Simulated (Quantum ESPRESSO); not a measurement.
## CaSe (Fm-3m): a volume series of phonon spectra

Which modes of CaSe drive its thermal expansion?

Measurements to reproduce:
- heat capacity C_P per formula unit 48.1 J/mol/K near room temperature (given in “High-Throughput Prediction of Finite-Temperature Properties using the Quasi-Harmonic Approximation”, 2016, arXiv:1603.06924)

Program: Quantum ESPRESSO 7.5. Level of theory: DFT LDA, scalar-relativistic, plane waves, GBRV ultrasoft pseudopotentials. Results are calculated unless marked as measured.

The database entry behind the starting cell differs from later determinations by our own check (0.1 to 0.3 % short, probably kX units), so it need not match the best structure at ambient conditions.

## 1. Set-up

The structure is cubic, space group Fm-3m (No. 225). The conventional cell has a = 5.912 Å, b = 5.912 Å, c = 5.912 Å, α = 90.00°, β = 90.00°, γ = 90.00°. Nearest to Ca lie 6 Se at 2.96 Å. Se has 6 Ca at 2.96 Å nearest. Farther neighbours and most contacts between anions are not listed.

As a file:

```cif
data_structure
_symmetry_space_group_name_H-M 'P 1'
_symmetry_Int_Tables_number 1
_cell_length_a 4.1804
_cell_length_b 4.1804
_cell_length_c 4.1804
_cell_angle_alpha 60.000
_cell_angle_beta 60.000
_cell_angle_gamma 60.000
_cell_volume 51.66
loop_
_atom_site_label
_atom_site_type_symbol
_atom_site_fract_x
_atom_site_fract_y
_atom_site_fract_z
_atom_site_occupancy
Ca1 Ca 0.00000 0.00000 0.00000 1
Se2 Se 0.50000 0.50000 0.50000 1
```

## 2. A first coarse run

A cheap single point shows whether the cell is a metal or an insulator and how far it is from rest; that sets the k-mesh and the occupations of what follows.

Contents of probe.in:

```
 &control
    calculation='scf',
    prefix='x',
    outdir='./tmp',
    pseudo_dir='./pseudo',
    tprnfor=.true.,
    tstress=.true.,
    verbosity='high',
 /
 &system
    ibrav=0,
    nat=2,
    ntyp=2,
    ecutwfc=40.0,
    ecutrho=240.0,
    occupations='smearing',
    smearing='gaussian',
    degauss=0.01,
 /
 &electrons
    conv_thr=1.0d-07,
    mixing_beta=0.7,
    electron_maxstep=100,
 /
ATOMIC_SPECIES
 Ca     40.0780  Ca.upf
 Se     78.9710  Se.upf
CELL_PARAMETERS angstrom
     0.000000000    2.956000000    2.956000000
     2.956000000    0.000000000    2.956000000
     2.956000000    2.956000000    0.000000000
ATOMIC_POSITIONS crystal
 Ca     0.000000000   0.000000000   0.000000000
 Se     0.500000000   0.500000000   0.500000000
K_POINTS automatic
 6 6 6 0 0 0
```

Command:

```
> OMP_NUM_THREADS=1 mpirun -n 4 pw.x -nk 4 -in probe.in > probe.out
```

Output:

```text
Program PWSCF v.7.5

     This program is part of the open-source Quantum ESPRESSO suite
     for quantum simulation of materials; please cite
         "P. Giannozzi et al., J. Phys.:Condens. Matter 21 395502 (2009);
         "P. Giannozzi et al., J. Phys.:Condens. Matter 29 465901 (2017);
         "P. Giannozzi et al., J. Chem. Phys. 152 154105 (2020);
     in publications or presentations arising from this work. More details at

     Message from routine setup:
     using ibrav=0 with symmetry is DISCOURAGED, use correct ibrav instead

     G-vector sticks info
     --------------------
     sticks:   dense  smooth     PW     G-vecs:    dense   smooth      PW
     Sum        1039     685    211                22075    11935    2085

     Using Slab Decomposition

     bravais-lattice index     =            0
     lattice parameter (alat)  =       7.8998  a.u.
     unit-cell volume          =     348.6100 (a.u.)^3
     number of atoms/cell      =            2
     number of atomic types    =            2
     number of electrons       =        16.00
     number of Kohn-Sham states=           12
     kinetic-energy cutoff     =      40.0000  Ry
     charge density cutoff     =     240.0000  Ry
     scf convergence threshold =      1.0E-07
     mixing beta               =       0.7000
     number of iterations used =            8  plain     mixing
     Exchange-correlation= SLA  PZ   NOGX NOGC
                           (   1   1   0   0   0   0   0)

     celldm(1)=   7.899840  celldm(2)=   0.000000  celldm(3)=   0.000000
     celldm(4)=   0.000000  celldm(5)=   0.000000  celldm(6)=   0.000000

     crystal axes: (cart. coord. in units of alat)
               a(1) = (   0.000000   0.707107   0.707107 )
               a(2) = (   0.707107   0.000000   0.707107 )
               a(3) = (   0.707107   0.707107   0.000000 )

     reciprocal axes: (cart. coord. in units 2 pi/alat)
               b(1) = ( -0.707107  0.707107  0.707107 )
               b(2) = (  0.707107 -0.707107  0.707107 )
               b(3) = (  0.707107  0.707107 -0.707107 )

     PseudoPot. # 1 for Ca read from file:
     ./pseudo/Ca.upf
     Pseudo is Ultrasoft + core correction, Zval = 10.0
     Using radial grid of  845 points,  6 beta functions with:
                l(1) =   0
                l(2) =   0
                l(3) =   1
                l(4) =   1
                l(5) =   2
                l(6) =   2
     Q(r) pseudized with  8 coefficients,  rinner =    1.500   1.500   1.500
                                                       1.500   1.500

     PseudoPot. # 2 for Se read from file:
     ./pseudo/Se.upf
     Pseudo is Ultrasoft + core correction, Zval =  6.0
     Using radial grid of  877 points,  6 beta functions with:
                l(1) =   0
                l(2) =   0
                l(3) =   1
                l(4) =   1
                l(5) =   2
                l(6) =   2
     Q(r) pseudized with  8 coefficients,  rinner =    1.300   1.300   1.300
                                                       1.300   1.300

     atomic species   valence    mass     pseudopotential
     Ca               10.00    40.07800     Ca( 1.00)
     Se                6.00    78.97100     Se( 1.00)

     48 Sym. Ops., with inversion, found

                                    s                        frac. trans.

      isym =  1     identity

 cryst.   s( 1) = (     1          0          0      )
                  (     0          1          0      )
                  (     0          0          1      )

 cart.    s( 1) = (  1.0000000 -0.0000000  0.0000000 )
                  ( -0.0000000  1.0000000  0.0000000 )
                  ( -0.0000000  0.0000000  1.0000000 )

      isym =  2     180 deg rotation - cart. axis [0,0,1]

 cryst.   s( 2) = (     0          1         -1      )
                  (     1          0         -1      )
                  (     0          0         -1      )

 cart.    s( 2) = ( -1.0000000  0.0000000  0.0000000 )
                  (  0.0000000 -1.0000000  0.0000000 )
                  (  0.0000000 -0.0000000  1.0000000 )

      isym =  3     180 deg rotation - cart. axis [0,1,0]

 cryst.   s( 3) = (     0         -1          1      )
                  (     0         -1          0      )
                  (     1         -1          0      )

 cart.    s( 3) = ( -1.0000000 -0.0000000 -0.0000000 )
                  (  0.0000000  1.0000000 -0.0000000 )
                  (  0.0000000  0.0000000 -1.0000000 )

      isym =  4     180 deg rotation - cart. axis [1,0,0]

 cryst.   s( 4) = (    -1          0          0      )
                  (    -1          0          1      )
                  (    -1          1          0      )

 cart.    s( 4) = (  1.0000000  0.0000000 -0.0000000 )
                  ( -0.0000000 -1.0000000 -0.0000000 )
                  ( -0.0000000 -0.0000000 -1.0000000 )

      isym =  5     180 deg rotation - cart. axis [1,1,0]

 cryst.   s( 5) = (    -1          0          1      )
[...]
cart.    s( 5) = ( -0.0000000  1.0000000 -0.0000000 )
[...]
isym =  6     180 deg rotation - cart. axis [1,-1,0]

 cryst.   s( 6) = (     0         -1          0      )
[...]
cart.    s( 6) = (  0.0000000 -1.0000000 -0.0000000 )
[...]
isym =  7      90 deg rotation - cart. axis [0,0,-1]

 cryst.   s( 7) = (     0          1          0      )
[...]
cart.    s( 7) = (  0.0000000  1.0000000  0.0000000 )
[...]
isym =  8      90 deg rotation - cart. axis [0,0,1]

 cryst.   s( 8) = (     1          0         -1      )
[...]
cart.    s( 8) = ( -0.0000000 -1.0000000  0.0000000 )
[...]
isym =  9     180 deg rotation - cart. axis [1,0,1]

 cryst.   s( 9) = (    -1          1          0      )
[...]
cart.    s( 9) = (  0.0000000  0.0000000  1.0000000 )
[...]
isym = 10     180 deg rotation - cart. axis [-1,0,1]

 cryst.   s(10) = (     0          0         -1      )
[...]
cart.    s(10) = ( -0.0000000  0.0000000 -1.0000000 )
[...]
isym = 11      90 deg rotation - cart. axis [0,1,0]

 cryst.   s(11) = (     0          0          1      )
[...]
cart.    s(11) = ( -0.0000000 -0.0000000  1.0000000 )
[...]
isym = 12      90 deg rotation - cart. axis [0,-1,0]

 cryst.   s(12) = (     1         -1          0      )
[...]
10.1358  11.0975  11.1255  11.1255

     occupation numbers
     1.0000   1.0000   1.0000   1.0000   1.0000   1.0000   1.0000   1.0000
     0.0000   0.0000   0.0000   0.0000

          k = 0.2357 0.0000-0.0000 (  1475 PWs)   bands (ev):

   -33.5873 -14.8511 -14.8318 -14.8318  -5.9047   4.2932   5.3967   5.3967
     8.7729   9.6488  10.1073  10.2284

     occupation numbers
     1.0000   1.0000   1.0000   1.0000   1.0000   1.0000   1.0000   1.0000
     0.0000   0.0000   0.0000   0.0000

          k = 0.3536 0.1179-0.1179 (  1484 PWs)   bands (ev):

   -33.5842 -14.8938 -14.8383 -14.8371  -5.6577   3.3815   4.7645   4.9739
     8.8687  10.4461  10.6250  11.1683

     occupation numbers
     1.0000   1.0000   1.0000   1.0000   1.0000   1.0000   1.0000   1.0000
     0.0000   0.0000   0.0000   0.0000

          k =-0.2357-0.4714 0.4714 (  1493 PWs)   bands (ev):

   -33.5818 -14.9286 -14.8465 -14.8381  -5.4321   2.7585   4.2730   4.6090
     9.6638  11.1062  11.2379  11.4427

     occupation numbers
     1.0000   1.0000   1.0000   1.0000   1.0000   1.0000   1.0000   1.0000
     0.0000   0.0000   0.0000   0.0000

          k =-0.1179-0.3536 0.3536 (  1487 PWs)   bands (ev):

   -33.5824 -14.9207 -14.8514 -14.8315  -5.4725   2.8736   4.3509   4.5911
    10.0794  10.6199  11.0257  11.3229

     occupation numbers
     1.0000   1.0000   1.0000   1.0000   1.0000   1.0000   1.0000   1.0000
     0.0000   0.0000   0.0000   0.0000

          k = 0.0000-0.2357 0.2357 (  1492 PWs)   bands (ev):

[...]
occupation numbers
[...]
k = 0.4714 0.0000-0.0000 (  1479 PWs)   bands (ev):

[...]
occupation numbers
[...]
k =-0.1179-0.5893 0.5893 (  1492 PWs)   bands (ev):

[...]
occupation numbers
[...]
k =-0.0000-0.4714 0.4714 (  1484 PWs)   bands (ev):

[...]
occupation numbers
[...]
k =-0.7071 0.0000 0.0000 (  1524 PWs)   bands (ev):

   -33.5800 -14.9109 -14.8582 -14.8582  -5.5258   3.2199   4.8255   4.8255
     7.6366  10.6075  10.7060  11.6691

     occupation numbers
     1.0000   1.0000   1.0000   1.0000   1.0000   1.0000   1.0000   1.0000
     0.0000   0.0000   0.0000   0.0000

          k =-0.2357-0.4714 0.7071 (  1492 PWs)   bands (ev):

   -33.5818 -14.9051 -14.8614 -14.8419  -5.5035   3.1580   4.3555   4.5607
     9.1960  10.6843  11.1738  11.3352

     occupation numbers
     1.0000   1.0000   1.0000   1.0000   1.0000   1.0000   1.0000   1.0000
     0.0000   0.0000   0.0000   0.0000

          k =-0.1179-0.3536 0.5893 (  1498 PWs)   bands (ev):

   -33.5805 -14.9078 -14.8713 -14.8489  -5.4248   3.1976   3.9268   4.4081
    10.0643  10.1371  11.3675  11.5455

     occupation numbers
     1.0000   1.0000   1.0000   1.0000   1.0000   1.0000   1.0000   1.0000
     0.0000   0.0000   0.0000   0.0000

          k =-0.7071 0.2357 0.0000 (  1494 PWs)   bands (ev):

   -33.5799 -14.8977 -14.8714 -14.8636  -5.4570   3.4575   4.1646   4.2266
     8.9456  10.8062  10.9758  11.4556

     occupation numbers
     1.0000   1.0000   1.0000   1.0000   1.0000   1.0000   1.0000   1.0000
     0.0000   0.0000   0.0000   0.0000

     the Fermi energy is     7.0712 ev

!    total energy              =    -118.40402745 Ry
     estimated scf accuracy    <       0.00000004 Ry
     smearing contrib. (-TS)   =      -0.00000000 Ry
     internal energy E=F+TS    =    -118.40402745 Ry

     The total energy is F=E-TS. E is the sum of the following terms:
     one-electron contribution =     -29.13027371 Ry
     hartree contribution      =      19.37949294 Ry
     xc contribution           =     -41.13578516 Ry
     ewald contribution        =     -67.51746152 Ry

     convergence has been achieved in   6 iterations

     Forces acting on atoms (cartesian axes, Ry/au):

     atom    1 type  1   force =    -0.00000000   -0.00000000    0.00000000
     atom    2 type  2   force =    -0.00000000    0.00000000    0.00000000
     The non-local contrib.  to forces
     atom    1 type  1   force =     0.00000000    0.00000000    0.00000000
     atom    2 type  2   force =    -0.00000000    0.00000000    0.00000000
     The ionic contribution  to forces
     atom    1 type  1   force =    -0.00000000   -0.00000000   -0.00000000
     atom    2 type  2   force =    -0.00000000    0.00000000   -0.00000000
     The local contribution  to forces
     atom    1 type  1   force =    -0.00000000    0.00000000   -0.00000000
     atom    2 type  2   force =     0.00000000   -0.00000000    0.00000000
     The core correction contribution to forces
     atom    1 type  1   force =    -0.00000000    0.00000000   -0.00000000
     atom    2 type  2   force =     0.00000000    0.00000000    0.00000000
     The Hubbard contrib.    to forces
     atom    1 type  1   force =     0.00000000    0.00000000    0.00000000
     atom    2 type  2   force =     0.00000000    0.00000000    0.00000000
     The SCF correction term to forces
     atom    1 type  1   force =    -0.00000000    0.00000000    0.00000000
     atom    2 type  2   force =    -0.00000000   -0.00000000   -0.00000000

     Total force =     0.000000     Total SCF correction =     0.000000

     Computing stress (Cartesian axis) and pressure

          total   stress  (Ry/bohr**3)                   (kbar)     P=      -31.21
  -0.00021219   0.00000000   0.00000000          -31.21        0.00        0.00
   0.00000000  -0.00021219   0.00000000            0.00      -31.21        0.00
   0.00000000   0.00000000  -0.00021219            0.00        0.00      -31.21

     kinetic stress (kbar)   7563.22     -0.00     -0.00
                               -0.00   7563.22     -0.00
                               -0.00     -0.00   7563.22

     local   stress (kbar)  -2608.72     -0.00     -0.00
                               -0.00  -2608.72      0.00
                               -0.00      0.00  -2608.72

     nonloc. stress (kbar)   4224.81     -0.00     -0.00
                               -0.00   4224.81     -0.00
                               -0.00     -0.00   4224.81

     hartree stress (kbar)   2725.89      0.00      0.00
                                0.00   2725.89      0.00
                                0.00      0.00   2725.89

     exc-cor stress (kbar)   8870.72      0.00      0.00
                                0.00   8870.72      0.00
                                0.00      0.00   8870.72

     corecor stress (kbar) -11310.21      0.00      0.00
                                0.00 -11310.21     -0.00
                                0.00     -0.00 -11310.21

     ewald   stress (kbar)  -9496.92      0.00      0.00
                                0.00  -9496.92      0.00
                                0.00      0.00  -9496.92

     hubbard stress (kbar)      0.00      0.00      0.00
                                0.00      0.00      0.00
                                0.00      0.00      0.00

     DFT-D   stress (kbar)      0.00      0.00      0.00
[...]
XDM     stress (kbar)      0.00      0.00      0.00
[...]
dft-nl  stress (kbar)      0.00      0.00      0.00
                                0.00      0.00      0.00
                                0.00      0.00      0.00

     TS-vdW  stress (kbar)      0.00      0.00      0.00
                                0.00      0.00      0.00
                                0.00      0.00      0.00

     MDB     stress (kbar)      0.00      0.00      0.00
                                0.00      0.00      0.00
                                0.00      0.00      0.00

     3D-RISM stress (kbar)      0.00      0.00      0.00
                                0.00      0.00      0.00
                                0.00      0.00      0.00

     Writing all to output data dir ./tmp/x.save/ :
     XML data file, charge density, pseudopotentials, collected wavefunctions

   JOB DONE.
```

The job ended after 2.7 s (4 MPI ranks of Arm Neoverse V1, shared host).

Numbers from this step:

* volume per atom: 25.83 Å³
* pressure: -3.121 GPa
* gap on the k-mesh: 1.866 eV

The start is under -3.1 GPa at this level and looks like an insulator or semiconductor on this mesh.

[end of part 1 of 8]

[Logs are printed without paths, hosts, clocks, repeated set-up lines and the standing remarks that a program may print on its own settings, such as how far it seeks lower states.]

[Hosts, paths, dates, database ids (printed as entryN), source tags and the programs' standing remarks are cut or masked in the printed files.]

[A step with changed settings may run another functional than the one named; its input shows which.]

[Of the runs on displaced cells, only some may be shown.]
